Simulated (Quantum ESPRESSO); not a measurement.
# SiC (Moissanite 3C): phonons by level of theory, part 4 of 5

Aim: how far do the phonons of SiC (Moissanite 3C) hang on the functional and the potentials?

Quantum ESPRESSO 7.5; DFT LDA, scalar-relativistic, plane waves, PseudoDojo norm-conserving pseudopotentials.

So far, mean static dielectric tensor (ions relaxed, fixed cell): step 6 (zone-centre analysis) 10.2; step 11 (PBE PseudoDojo norm-conserving, cell volume +3.8 %) 10.3.

**14. Ground state, Wu-Cohen GGA, GBRV ultrasoft**

Level of this step: DFT Wu-Cohen GGA, scalar-relativistic, plane waves, GBRV ultrasoft pseudopotentials (Quantum ESPRESSO).

Contents of scf.in:

```
&control
   calculation = 'scf'
   prefix = 'x'
   outdir = './tmp'
   pseudo_dir = './pseudo'
   tprnfor = .true.
   tstress = .true.
/
&system
   ibrav = 0
   nat = 2
   ntyp = 2
   ecutwfc = 45.0
   ecutrho = 270.0
   input_dft = 'wc'
   occupations = 'fixed'
   nbnd = 6
/
&electrons
   conv_thr = 1.0d-12
   mixing_beta = 0.7
   electron_maxstep = 100
/
ATOMIC_SPECIES
 Si     28.0850  Si.upf
 C      12.0110  C.upf
CELL_PARAMETERS angstrom
    -2.182606685    0.000000000    2.182606685
     0.000000000    2.182606685    2.182606685
    -2.182606685    2.182606685    0.000000000
ATOMIC_POSITIONS crystal
 Si     0.000000000   0.000000000   0.000000000
 C      0.250000000   0.250000000   0.250000000
K_POINTS automatic
 12 12 12 0 0 0
```

On the command line:

```sh
$ OMP_NUM_THREADS=1 mpirun -n 4 pw.x -nk 4 -in scf.in > scf.out
```

Output:

```text
[banners, grids, parts of the stress and lines that vanish by symmetry left out]
[banner, memory and clock lines left out]
Program PWSCF v.7.5

[...]
Exchange-correlation= WC
                           (   1   4  11   4   0   0   0)
[...]
kinetic-energy cutoff     =      45.0000  Ry
     charge density cutoff     =     270.0000  Ry
     scf convergence threshold =      1.0E-12
[...]
Exchange-correlation= WC
                           (   1   4  11   4   0   0   0)
[...]
24 Sym. Ops. (no inversion) found
[...]
number of k points=    72
[...]
End of self-consistent calculation
[...]
highest occupied, lowest unoccupied level (ev):     9.3554   10.6169
!    total energy              =     -21.08816090 Ry
[...]
convergence has been achieved in  11 iterations
[...]
atom    1 type  1   force =    -0.00000000   -0.00000000   -0.00000000
     atom    2 type  2   force =    -0.00000000    0.00000000    0.00000000
     Total force =     0.000000     Total SCF correction =     0.000000
[...]
total   stress  (Ry/bohr**3)                   (kbar)     P=       -0.91
[...]
XML data file, charge density, pseudopotentials, collected wavefunctions
```

It took 2.7 s on 4 MPI ranks of AMD EPYC 7B13 (Zen 3), shared host; 10 s of CPU time.

This step gave:

- pressure: -0.09100 GPa

**15. Linear response at Γ, Wu-Cohen GGA, GBRV ultrasoft**

It starts from a fresh copy of the ground state of step 14.

Contents of ph.in:

```
phonons
&inputph
   prefix = 'x'
   outdir = './tmp'
   fildyn = 'g.dyn'
   tr2_ph = 1.0d-18
   epsil = .true.
/
0.000000000000 0.000000000000 0.000000000000
```

On the command line:

```sh
$ OMP_NUM_THREADS=1 mpirun -n 4 ph.x -nk 4 -in ph.in > ph.out
```

Output:

```text
[banners, grids, parts of the stress and lines that vanish by symmetry left out]
[banner, memory and clock lines left out]
Program PHONON v.7.5

[...]
Exchange-correlation= WC
                           (   1   4  11   4   0   0   0)
[...]
kinetic-energy cut-off    =      45.0000  Ry
     charge density cut-off    =     270.0000  Ry
     convergence threshold     =      1.0E-18
[...]
Exchange-correlation= WC
                           (   1   4  11   4   0   0   0)
[...]
q = (   0.0000000   0.0000000   0.0000000 )
     25 Sym.Ops. (with q -> -q+G )
     G cutoff =  232.6927  (  10489 G-vectors)     FFT grid: ( 32, 32, 32)
     G cutoff =  155.1285  (   5769 G-vectors)  smooth grid: ( 25, 25, 25)
     number of k points=    72
[...]
Mode symmetry, T_d (-43m)  point group:
[...]
Dielectric constant
[...]
End of electric fields calculation
          Dielectric constant in cartesian axis
[...]
Ey  (        0.00000        2.71459       -0.00000 )
      Ez  (        0.00000       -0.00000        2.71459 )
           atom    2  C     Mean Z*:       -2.71701
      Ex  (       -2.71701        0.00000        0.00000 )
      Ey  (        0.00000       -2.71701        0.00000 )
      Ez  (       -0.00000        0.00000       -2.71701 )
          Effective charges Sum: Mean:       -0.00242
[...]
Effective charges (d Force / dE) in cartesian axis with asr applied:
           atom    1  Si    Mean Z*:        2.71580
[...]
atom    2  C     Mean Z*:       -2.71580
[...]
q = (    0.000000000   0.000000000   0.000000000 )
[...]
freq (    1) =       0.043674 [THz] =       1.456823 [cm-1]
     freq (    2) =       0.043674 [THz] =       1.456823 [cm-1]
     freq (    3) =       0.043674 [THz] =       1.456823 [cm-1]
     freq (    4) =      23.521112 [THz] =     784.579829 [cm-1]
     freq (    5) =      23.521112 [THz] =     784.579829 [cm-1]
     freq (    6) =      23.521112 [THz] =     784.579829 [cm-1]
[...]
Mode symmetry, T_d (-43m)  point group:
     freq (   1-   3) =          1.5  [cm-1]   --> T_2  G_15 P_4   I+R
     freq (   4-   6) =        784.6  [cm-1]   --> T_2  G_15 P_4   I+R
```

Run time: 17 s. Hardware: 4 MPI ranks; 67 s of CPU time.

Read from the output:

```yaml
miss_of_the_charge_sum_rule: 0.002420 e
largest_acoustic_frequency_at_the_zone_centre_before_the_sum_rule: 1.46 cm⁻¹
highest_optical_zone_centre_mode_no_lo_to_term: 784.6 cm⁻¹
lowest_optical_zone_centre_mode: 784.6 cm⁻¹
mean_high_frequency_dielectric_constant: 7.071
largest_born_charge_in_size_third_of_the_trace: 2.717 e
```

Born charge (rows field, columns displacement), before the sum rule (e), principal values of the symmetric part by kind of site:

```
atom  atoms with these values    low  middle   high   mean
 Si1                        1   2.71    2.71   2.71   2.71
  C2                        1  -2.72   -2.72  -2.72  -2.72
```

In full for C2:

```
-2.72  0.00  0.00
 0.00 -2.72  0.00
 0.00  0.00 -2.72
```

The acoustic modes at Γ come out as far as 1.5 cm⁻¹ from zero, where they should vanish, a small numerical error; the Born charges miss their sum rule by 0.0024 e, which is good.

**16. Modes with the sum rule, Wu-Cohen GGA, GBRV ultrasoft**

Contents of dynmat.in:

```
&input
   fildyn = 'g.dyn'
   asr = 'simple'
   fileig = 'dynmat.eig'
   lperm = .true.
/
```

On the command line:

```sh
$ dynmat.x -in dynmat.in > dynmat.out
```

Output:

```text
[banners, grids, parts of the stress and lines that vanish by symmetry left out]
[banner, memory and clock lines left out]
Program DYNMAT v.7.5

     Reading Dynamical Matrix from file g.dyn
     ...Force constants read
     ...epsilon and Z* read
     A direction for q was not specified:TO-LO splitting will be absent

     Polarizability (A^3 units)
     multiply by 0.330739 for Clausius-Mossotti correction
        10.045661    0.000000    0.000000
         0.000000   10.045661   -0.000000
[...]
IR activities are in (D/A)^2/amu units

# mode   [cm-1]    [THz]      IR
    1     -0.00   -0.0000    0.0000
    2      0.00    0.0000    0.0000
    3      0.00    0.0000    0.0000
    4    784.57   23.5209   20.2261
    5    784.57   23.5209   20.2261
    6    784.57   23.5209   20.2261

Electronic dielectric permittivity tensor (relative, adimensional)
[...]
... with zone-center polar mode contributions
[...]
0.000000   10.440711    0.000000
         0.000000    0.000000   10.440711
```

The job ended after 0.59 s (1 thread).

This step gave:

```
mean static dielectric constant : 10.44
```

Unit eigenvectors of the mass-weighted matrix after the sum rule; no LO-TO term. The modes at Γ (shares of kinetic energy by element, %):

```
mode  frequency (cm⁻¹)  symmetry  Si %  C %
   1               0.0  acoustic    70   30
   2               0.0  acoustic    70   30
   3               0.0  acoustic    70   30
   4             784.6        T2    30   70
   5             784.6        T2    30   70
   6             784.6        T2    30   70
```

With Wu-Cohen GGA and GBRV ultrasoft the highest optical mode lies at 785 cm⁻¹, -1.7 % from the first level, in a cell 2.8 % larger.

**17. Check by a frozen phonon, Wu-Cohen GGA, GBRV ultrasoft**

The atoms are moved along one mode, by 0.015 Å at most in any Cartesian component, and the restoring forces give its frequency without the response code: a check of the response kernel of this functional.

Contents of frozen.in:

```
&control
   calculation = 'scf'
   prefix = 'x'
   outdir = './tmp'
   pseudo_dir = './pseudo'
   tprnfor = .true.
/
&system
   ibrav = 0
   nat = 2
   ntyp = 2
   ecutwfc = 45.0
   ecutrho = 270.0
   input_dft = 'wc'
   occupations = 'fixed'
   nbnd = 6
/
&electrons
   conv_thr = 1.0d-11
   mixing_beta = 0.7
   electron_maxstep = 100
/
ATOMIC_SPECIES
 Si     28.0850  Si.upf
 C      12.0110  C.upf
CELL_PARAMETERS angstrom
    -2.182606685    0.000000000    2.182606685
     0.000000000    2.182606685    2.182606685
    -2.182606685    2.182606685    0.000000000
ATOMIC_POSITIONS crystal
 Si     0.001362507  -0.001499107  -0.001439949
 C      0.246813741   0.253505337   0.253367179
K_POINTS automatic
 12 12 12 0 0 0
```

On the command line:

```sh
$ OMP_NUM_THREADS=1 mpirun -n 4 pw.x -nk 4 -in frozen.in > frozen.out
```

Output:

```text
[banners, grids, parts of the stress and lines that vanish by symmetry left out]
[banner, memory and clock lines left out]
Program PWSCF v.7.5

[...]
Exchange-correlation= WC
                           (   1   4  11   4   0   0   0)
[...]
kinetic-energy cutoff     =      45.0000  Ry
     charge density cutoff     =     270.0000  Ry
     scf convergence threshold =      1.0E-11
[...]
Exchange-correlation= WC
                           (   1   4  11   4   0   0   0)
[...]
number of k points=   868
[...]
End of self-consistent calculation
[...]
highest occupied, lowest unoccupied level (ev):     9.4559   10.6155
!    total energy              =     -21.08783919 Ry
[...]
convergence has been achieved in   9 iterations
[...]
atom    1 type  1   force =    -0.00036119    0.01585121    0.00070529
     atom    2 type  2   force =     0.00036119   -0.01585121   -0.00070529
     Total force =     0.022445     Total SCF correction =     0.000000

     XML data file, charge density, pseudopotentials, collected wavefunctions
```

Wall time 10 s (4 MPI ranks).

Read from the output:

```yaml
gap_on_the_k_mesh: 1.160 eV
frequency_from_the_forces: 784.2 cm⁻¹
frequency_from_linear_response: 784.6 cm⁻¹
```

The forces give 784.2 cm⁻¹ against 784.6 cm⁻¹ from linear response after the sum rule.

**18. Relaxation, PBE+D3(BJ), GBRV ultrasoft**

The potential files stay those of the level before.

This step: DFT PBE+D3(BJ), scalar-relativistic, plane waves, GBRV ultrasoft pseudopotentials (Quantum ESPRESSO 7.5).

Contents of relax.in:

```
&control
   calculation = 'vc-relax'
   prefix = 'x'
   outdir = './tmp'
   pseudo_dir = './pseudo'
   tprnfor = .true.
   tstress = .true.
   forc_conv_thr = 2.0d-05
   etot_conv_thr = 1.0d-07
   nstep = 40
/
&system
   ibrav = 0
   nat = 2
   ntyp = 2
   ecutwfc = 54
   ecutrho = 324.0
   occupations = 'fixed'
   nbnd = 6
   vdw_corr = 'grimme-d3'
   dftd3_version = 4
   dftd3_threebody = .false.
/
&electrons
   conv_thr = 1.0d-11
   mixing_beta = 0.7
   electron_maxstep = 100
/
&ions
/
&cell
   press_conv_thr = 0.2
/
ATOMIC_SPECIES
 Si     28.0850  Si.upf
 C      12.0110  C.upf
CELL_PARAMETERS angstrom
    -2.162793328    0.000000000    2.162793328
     0.000000000    2.162793328    2.162793328
    -2.162793328    2.162793328    0.000000000
ATOMIC_POSITIONS crystal
 Si     0.000000000   0.000000000   0.000000000
 C      0.250000000   0.250000000   0.250000000
K_POINTS automatic
 10 10 10 0 0 0
```

On the command line:

```sh
$ OMP_NUM_THREADS=1 mpirun -n 4 pw.x -nk 4 -in relax.in > relax.out
```

Output:

```text
[banners, grids, parts of the stress and lines that vanish by symmetry left out]
[banner, memory and clock lines left out]
Program PWSCF v.7.5

[...]
kinetic-energy cutoff     =      54.0000  Ry
     charge density cutoff     =     324.0000  Ry
     scf convergence threshold =      1.0E-11
[...]
energy convergence thresh.=      1.0E-07
     force convergence thresh. =      2.0E-05
     press convergence thresh. =      2.0E-01
     Exchange-correlation= SLA  PW   PBE  PBE
                           (   1   4   3   4   0   0   0)
[...]
24 Sym. Ops. (no inversion) found
[...]
number of k points=    47
[...]
End of self-consistent calculation
[...]
highest occupied, lowest unoccupied level (ev):     9.7402   11.0891
!    total energy              =     -21.16142658 Ry
[...]
convergence has been achieved in  13 iterations
[...]
charge density cutoff     =     324.0000  Ry
     scf convergence threshold =      1.0E-13
[...]
press convergence thresh. =      2.0E-01
     Exchange-correlation= SLA  PW   PBE  PBE
                           (   1   4   3   4   0   0   0)
[...]
24 Sym. Ops. (no inversion) found
[...]
number of k points=    47
[...]
c_bands:  1 eigenvalues not converged
[...]
End of self-consistent calculation
[...]
highest occupied, lowest unoccupied level (ev):     9.5468   10.9099
!    total energy              =     -21.16167267 Ry
[...]
convergence has been achieved in  12 iterations
[...]
atom    1 type  1   force =    -0.00000000   -0.00000000   -0.00000000
     atom    2 type  2   force =     0.00000000    0.00000000   -0.00000000
     Total force =     0.000000     Total SCF correction =     0.000000
[...]
total   stress  (Ry/bohr**3)                   (kbar)     P=        0.02
[...]
XML data file, charge density, pseudopotentials, collected wavefunctions
```

It took 9 s on 4 MPI ranks.

The steps of the relaxation:

```
step  energy less that of the first step (eV)  largest force (eV/Å)  pressure (GPa)  volume (Å³)
   1                                   0.0000                0.0000            3.48        20.23
   2                                  -0.0033                0.0000           -0.53        20.60
   3                                  -0.0033                0.0000           -0.01        20.55
   4                                  -0.0033                0.0000            0.00        20.55
   5                                  -0.0033                0.0000            0.00        20.55
```

```
conventional cell, symmetrised  before  after  change
                         a (Å)   4.326  4.348  +0.5 %
                         b (Å)   4.326  4.348  +0.5 %
                         c (Å)   4.326  4.348  +0.5 %
              volume (Å³/atom)   10.12  10.27  +1.5 %
```

Final coordinates:

```
Si C
1.0
    -2.17383    0.00000    2.17383
     0.00000    2.17383    2.17383
    -2.17383    2.17383    0.00000
Si C
1 1
Direct
  0.00000 0.00000 0.00000
  0.25000 0.25000 0.25000
```

Read from the output:

* volume per atom: 10.27 Å³
* pressure: 0.002 GPa
* gap on the k-mesh: 1.363 eV

The volume changes by +1.5 % from the cell with which this run began.

**19. Self-consistent run for the response, PBE+D3(BJ), GBRV ultrasoft**

scf.in, as its differences from that of step 14:

```diff
@@ -14,5 +14,7 @@
    ecutrho = 270.0
-   input_dft = 'wc'
    occupations = 'fixed'
    nbnd = 6
+   vdw_corr = 'grimme-d3'
+   dftd3_version = 4
+   dftd3_threebody = .false.
 /
@@ -27,5 +29,5 @@
 CELL_PARAMETERS angstrom
-    -2.182606685    0.000000000    2.182606685
-     0.000000000    2.182606685    2.182606685
-    -2.182606685    2.182606685    0.000000000
+    -2.173831300    0.000000000    2.173831300
+     0.000000000    2.173831300    2.173831300
+    -2.173831300    2.173831300    0.000000000
 ATOMIC_POSITIONS crystal
```

On the command line:

```sh
$ OMP_NUM_THREADS=1 mpirun -n 4 pw.x -nk 4 -in scf.in > scf.out
```

Output:

```text
[banners, grids, parts of the stress and lines that vanish by symmetry left out]
[banner, memory and clock lines left out]
Program PWSCF v.7.5

[...]
kinetic-energy cutoff     =      45.0000  Ry
     charge density cutoff     =     270.0000  Ry
     scf convergence threshold =      1.0E-12
[...]
Exchange-correlation= SLA  PW   PBE  PBE
                           (   1   4   3   4   0   0   0)
[...]
24 Sym. Ops. (no inversion) found
[...]
number of k points=    72
[...]
End of self-consistent calculation
[...]
highest occupied, lowest unoccupied level (ev):     9.5467   10.9099
!    total energy              =     -21.16157217 Ry
[...]
convergence has been achieved in  16 iterations
[...]
atom    1 type  1   force =    -0.00000000   -0.00000000    0.00000000
     atom    2 type  2   force =    -0.00000000    0.00000000   -0.00000000
     Total force =     0.000000     Total SCF correction =     0.000000
[...]
total   stress  (Ry/bohr**3)                   (kbar)     P=       -0.93
[...]
XML data file, charge density, pseudopotentials, collected wavefunctions
```

The job ended after 3.1 s (4 MPI ranks).

Read from the output:

| Property | Result |
| --- | --- |
| pressure | -0.09300 GPa |

**20. Hessian of the dispersion term, PBE+D3(BJ), GBRV ultrasoft**

The dispersion term is no part of the electronic response, so its second derivatives are made apart and read by ph.x.

Contents of d3hess.in:

```
&input
   prefix = 'x'
   outdir = './tmp'
   step = 0.001
/
```

On the command line:

```sh
$ d3hess.x -in d3hess.in > d3hess.out
```

Output:

```text
[banner, memory and clock lines left out]
Program d3hess v.7.5

     ./tmp/x.save/

     IMPORTANT: XC functional enforced from input :
     Exchange-correlation= PBE
                           (   1   4   3   4   0   0   0)
     Any further DFT definition will be discarded
     Please, verify this is what you really want

     G-vector sticks info

     Differentiation step:           0.001000000000
     DFT-D3 version:    4
     DFT-D3 threebody: F
     Using a general (and memory consuming) algorithm for any q

 |G(force)| =   8.9800670090713474E-003  supercell gradient
 |G(force)| =   8.7898702190042029E-009  supercell gradient for atoms in the unit cell
 |G(force)| =   8.7898702190042029E-009  unit cell gradient

     Number of images for CN:    9   9   9

     Number of images for VdW:   20  20  20

     DFT-D3 dispersion forces in the unit cell:
     atom    1 type  1   force =    -0.00000000    0.00000000    0.00000000
     atom    2 type  2   force =     0.00000000   -0.00000000   -0.00000000

     Number of cells replicated along each semiaxis:   20  20  20

     Number of cells used for Hessian allocations:   20  20  20
     Number of cells in the supercell (Hessian):     68921
     Number of atoms in the supercell (Hessian):    137842
     Hessian allocation dimensions:   2481156

     Three body terms in DFT-D3 disabled for Hessian calculation
     Displacement step:    1   1  -1

 |G(force)| =   1.4221549545167451E-002  supercell gradient
 |G(force)| =   1.8557267519874511E-007  supercell gradient for atoms in the unit cell
 |G(force)| =   1.8557267519874511E-007  unit cell gradient
     Displacement step:    1   1   1

 |G(force)| =   1.4221228579193928E-002  supercell gradient
 |G(force)| =   1.7424035973713623E-007  supercell gradient for atoms in the unit cell
 |G(force)| =   1.7424035973713623E-007  unit cell gradient
 |H(unit cell)| =   3.5395329634825215E-007
     Displacement step:    1   2  -1

 |G(force)| =   1.4221228579192589E-002  supercell gradient
 |G(force)| =   1.7424035973775403E-007  supercell gradient for atoms in the unit cell
 |G(force)| =   1.7424035973775403E-007  unit cell gradient
     Displacement step:    1   2   1

 |G(force)| =   1.4221549545167491E-002  supercell gradient
 |G(force)| =   1.8557267519811699E-007  supercell gradient for atoms in the unit cell
 |G(force)| =   1.8557267519811699E-007  unit cell gradient
 |H(unit cell)| =   3.5395329634884804E-007
     Displacement step:    1   3  -1

 |G(force)| =   1.4221228579193002E-002  supercell gradient
 |G(force)| =   1.7424035973772701E-007  supercell gradient for atoms in the unit cell
 |G(force)| =   1.7424035973772701E-007  unit cell gradient
     Displacement step:    1   3   1

 |G(force)| =   1.4221549545166976E-002  supercell gradient
 |G(force)| =   1.8557267519853515E-007  supercell gradient for atoms in the unit cell
 |G(force)| =   1.8557267519853515E-007  unit cell gradient
 |H(unit cell)| =   3.5395329634829826E-007
     Displacement step:    2   1  -1

 |G(force)| =   8.9799608423954420E-003  supercell gradient
 |G(force)| =   1.0651269120593266E-007  supercell gradient for atoms in the unit cell
 |G(force)| =   1.0651269120593266E-007  unit cell gradient
     Displacement step:    2   1   1

 |G(force)| =   8.9803812192598038E-003  supercell gradient
 |G(force)| =   1.1799305040665401E-007  supercell gradient for atoms in the unit cell
 |G(force)| =   1.1799305040665401E-007  unit cell gradient
 |H(unit cell)| =   2.1864599804637567E-007
     Displacement step:    2   2  -1

 |G(force)| =   8.9803812192598715E-003  supercell gradient
 |G(force)| =   1.1799305040806380E-007  supercell gradient for atoms in the unit cell
 |G(force)| =   1.1799305040806380E-007  unit cell gradient
     Displacement step:    2   2   1

 |G(force)| =   8.9799608423954645E-003  supercell gradient
 |G(force)| =   1.0651269121051801E-007  supercell gradient for atoms in the unit cell
 |G(force)| =   1.0651269121051801E-007  unit cell gradient
 |H(unit cell)| =   2.1864599805456679E-007
     Displacement step:    2   3  -1

 |G(force)| =   8.9803812192599374E-003  supercell gradient
 |G(force)| =   1.1799305040593121E-007  supercell gradient for atoms in the unit cell
 |G(force)| =   1.1799305040593121E-007  unit cell gradient
     Displacement step:    2   3   1

 |G(force)| =   8.9799608423956675E-003  supercell gradient
 |G(force)| =   1.0651269121058000E-007  supercell gradient for atoms in the unit cell
 |G(force)| =   1.0651269121058000E-007  unit cell gradient
 |H(unit cell)| =   2.1864599804823541E-007

     Writing Hessian on file: ./tmp/x.hess
```

The job ended after 3.3 s (1 thread).

(Part 4 of 5 ends here.)

[Host names and launcher messages were left out of these logs when they were recorded.]

[Logs are printed without paths, hosts, clocks, repeated set-up lines and the standing remarks that a program may print on its own settings, such as how far it seeks lower states.]

[Hosts, paths, dates, database ids (printed as entryN), source tags and the programs' standing remarks are cut or masked in the printed files.]
